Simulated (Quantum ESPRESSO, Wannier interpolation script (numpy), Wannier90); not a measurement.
# Strain and the Hall conductivities of Cr, part 2 of 2

How sensitive is the Hall response of Cr to the lattice?

Quantum ESPRESSO and Wannier90; PBE, plane waves, spinors with spin–orbit coupling; Wannier interpolation.

So far. Step 6 (Berry-phase sums): On the meshes from coarse to fine the spin Hall component z:xy at 300 K reads -162, -160 and -160 (hbar/e) S/cm. The last step changes it by under 1 %, so at the Fermi energy the sum has settled for this model. Step 7 (The state with spin–orbit coupling, Quantum ESPRESSO): The moments are lost.

### 9. Sums over the zone

Level of this step: Wannier interpolation of PBE plane-wave DFT on spinors with spin-orbit coupling, PseudoDojo norm-conserving fully relativistic potentials; rigid bands, intrinsic parts; majority spin along the axis (Wannier interpolation script (numpy)).

The same sums are made on Wannier90's model.

File berry.in:

```
seed = w
model = wannier90
reduce_mesh = true
fermi_energy = 18.86809
temperature = 300
threads = 4
electrons = 6
meshes = 42 42 42  84 84 84  126 126 126
outer_window = 10.82 69.38
frozen_window = 10.82 21.87
broadening = 0.1
```

Run with:

```console
> python berry.py berry.in
```

The log of the run:

```text
Wannier interpolation of Berry-phase quantities

 bands 38, functions 18, k-points 343 (7 7 7), neighbours 12
 states in the outer window: 30 to 36; frozen: 10 to 12
 subspace: Omega_I = 11.1775 A^2 [...]; least singular value of the projections 1.70e-01; [...]; share on the trial orbitals 0.9931
 total spread 19.8755 A^2
   n      centre (A)                     spread (A^2)
   1    0.0000    0.0000    0.0000     1.7581
   2    0.0000    0.0000    0.0000     1.7581
   3    0.0000    0.0000    0.0000     1.7103
   4    0.0000    0.0000    0.0000     1.7103
   5    0.0000    0.0000    0.0000     1.6949
   6    0.0000    0.0000    0.0000     1.6949
[...]
sums are averaged over 32 operations of the point group (16 with time reversal)
 Fermi level of the model for 6 electrons at 300 K: 18.8376 eV (-30 meV from the typed one)
 model ready after 6 s

 anomalous Hall conductivity at the Fermi level (S/cm)
   mesh            T = 0: yz          zx          xy    |  T: yz          zx          xy       seconds   points summed
   42   42   42          0.0         0.0         0.0  |         0.0         0.0         0.0       9.3     74088
   84   84   84          0.0         0.0         0.0  |         0.0         0.0         0.0       7.1     55909
  126  126  126          0.0         0.0         0.0  |         0.0         0.0         0.0      20.6    164640
 mesh 42 42 42: spin Hall z:xy x:yz y:zx    -169.3    -167.2    -171.8; orbital    4692.0    4800.4    4584.6; Nernst   0.000   0.000   0.000
 mesh 84 84 84: spin Hall z:xy x:yz y:zx    -171.0    -158.5    -170.8; orbital    4695.7    4799.6    4582.9; Nernst   0.000   0.000   0.000
 mesh 126 126 126: spin Hall z:xy x:yz y:zx    -170.9    -158.6    -170.8; orbital    4695.5    4800.4    4582.9; Nernst   0.000   0.000   0.000
 largest part removed by the averaging on the shifted mesh 42 42 42 (noise of model and mesh): ahc 0, shc 8, ohc 78

 at the Fermi level, T = 300 K: states below 6.000, density of states 0.696 /eV a cell
[...]
plasma energies xx yy zz (eV):    6.705    6.705    6.557
[...]
spin Hall conductivity ((hbar/e) S/cm); rows current, columns field
   x         0.0        0.0        0.0
             0.0        0.0     -158.6
             0.0      170.8        0.0
   y         0.0        0.0      158.6
             0.0        0.0        0.0
          -170.8        0.0        0.0
   z         0.0     -170.9        0.0
           170.9        0.0        0.0
             0.0        0.0        0.0
 orbital (atom-centred) Hall conductivity ((hbar/e) S/cm); rows current, columns field
   x         0.0        0.0        0.0
             0.0        0.0     4800.4
             0.0    -4582.9        0.0
   y         0.0        0.0    -4800.4
             0.0        0.0        0.0
          4582.9        0.0        0.0
   z         0.0     4695.5        0.0
         -4695.5        0.0        0.0
             0.0        0.0        0.0
[...]
done after 43 s
```

Wall time 44 s (4 threads of Arm Neoverse V2, shared host); peak memory 0.5 GiB; 2.7 min of CPU time.

Counting electrons on the dense mesh moves the Fermi energy by -30 meV from the typed one; the mesh and smearing of the self-consistent run and the miss of the model all enter. All sums of the script use the moved value.

The model follows the run's bands within 1.5 eV of the Fermi energy to 9.9 meV r.m.s. and 68 meV at worst, inside the 50 and 400 meV that were set as limits.

On the meshes from coarse to fine the spin Hall component z:xy at 300 K reads -169, -171 and -171 (hbar/e) S/cm. The last step changes it by under 1 %, so at the Fermi energy the sum has settled for this model.

### 10. The other members

The remaining members follow the same steps, on meshes that follow the cell. Their meshes and the values on the three meshes of the zone sum are listed; a run whose values don't stand shows the reason.

```
                 run  SCF mesh  Wannier mesh   finest sum  net moment (μB)       spin Hall value on the three meshes
 axial strain -0.020  10×10×10         7×7×7  126×126×126             0.00  the model could not be checked on a path
volume strain -0.030  10×10×10         7×7×7  154×154×154             0.00  the model could not be checked on a path
volume strain +0.060  10×10×10         7×7×7  154×154×154             0.00  the model could not be checked on a path
```

### 11. Side by side

```csv
run,spin Hall conductivity ((hbar/e) S/cm),"miss along the path near the Fermi energy, r.m.s. (eV)"
unstrained,-160,0.0056
axial strain +0.020,-171,0.0099
```

The runs together, line z:xy. The spin Hall conductivity, z:xy by shift of the Fermi energy, zero at the neutral filling; values in (hbar/e) S/cm:

| shift of the Fermi energy (eV) | unstrained | axial strain +0.020 |
| --- | --- | --- |
| -1.50 | -298 | -360 |
| -1.40 | -140 | -141 |
| -1.30 | -84 | -50.2 |
| -1.20 | -66.3 | -5.9 |
| -1.10 | -71.7 | 2.6 |
| -1.00 | -129 | -71.7 |
| -0.90 | -241 | -142 |
| -0.80 | -205 | -136 |
| -0.65 | -252 | -291 |
| -0.55 | -237 | -244 |
| -0.45 | -220 | -217 |
| -0.35 | -206 | -203 |
| -0.25 | -194 | -189 |
| -0.15 | -176 | -177 |
| -0.05 | -165 | -173 |
| 0.00 | -160 | -171 |
| 0.05 | -156 | -168 |
| 0.15 | -149 | -161 |
| 0.25 | -142 | -152 |
| 0.35 | -133 | -143 |
| 0.45 | -126 | -134 |
| 0.55 | -118 | -124 |
| 0.65 | -109 | -107 |
| 0.80 | -98.3 | -62.8 |
| 0.90 | -48.1 | 27.3 |
| 1.00 | 165 | 276 |
| 1.10 | 212 | 231 |
| 1.20 | 365 | 407 |
| 1.30 | 295 | 428 |
| 1.40 | 60.2 | 211 |
| 1.50 | 75.4 | 173 |

The three components z:xy, x:yz and y:zx, in (ħ/e) S/cm:

```csv
run,z:xy,x:yz,y:zx
unstrained,-160,-160,-160
axial strain +0.020,-171,-159,-171
```

### 12. Outcome

```yaml
spin_hall_conductivity_z_xy_unstrained: -160 (hbar/e) S/cm
spin_hall_conductivity_z_xy_axial_strain_plus_0p020: -171 (hbar/e) S/cm
```

The component that moves most, z:xy, spans -171 to -160 (ħ/e) S/cm over the 2 runs whose values stand. The net moments of the self-consistent runs, an atom, are 0.00 μB (unstrained), 0.00 μB (axial strain +0.020), 0.00 μB (axial strain -0.020), 0.00 μB (volume strain -0.030) and 0.00 μB (volume strain +0.060). Axial strain changes the main axis by the stated share at fixed volume. Only the intrinsic part is computed; wherever there are carriers, scattering adds side-jump and skew parts of either sign. The typed moments were lost or fell under 0.15 μB, so the values are those of a state taken as non-magnetic.

[Logs and program files are shortened in this print: banners, set-up blocks, solver, clock and traceback lines can be left out without a mark of their own.]

[Logs are printed without paths, hosts, clocks, repeated set-up lines and the standing remarks that a program may print on its own settings, such as how far it seeks lower states.]

[Hosts, paths, dates, database ids (printed as entryN), source tags and the programs' standing remarks are cut or masked in the printed files.]

[Where a cell is said to come from a database of computed structures, the database is the Materials Project.]

[Lattice constants of own cells that a recipe calls measured were typed without a cited source.]

[This study's Quantum ESPRESSO runs used version 7.5.]
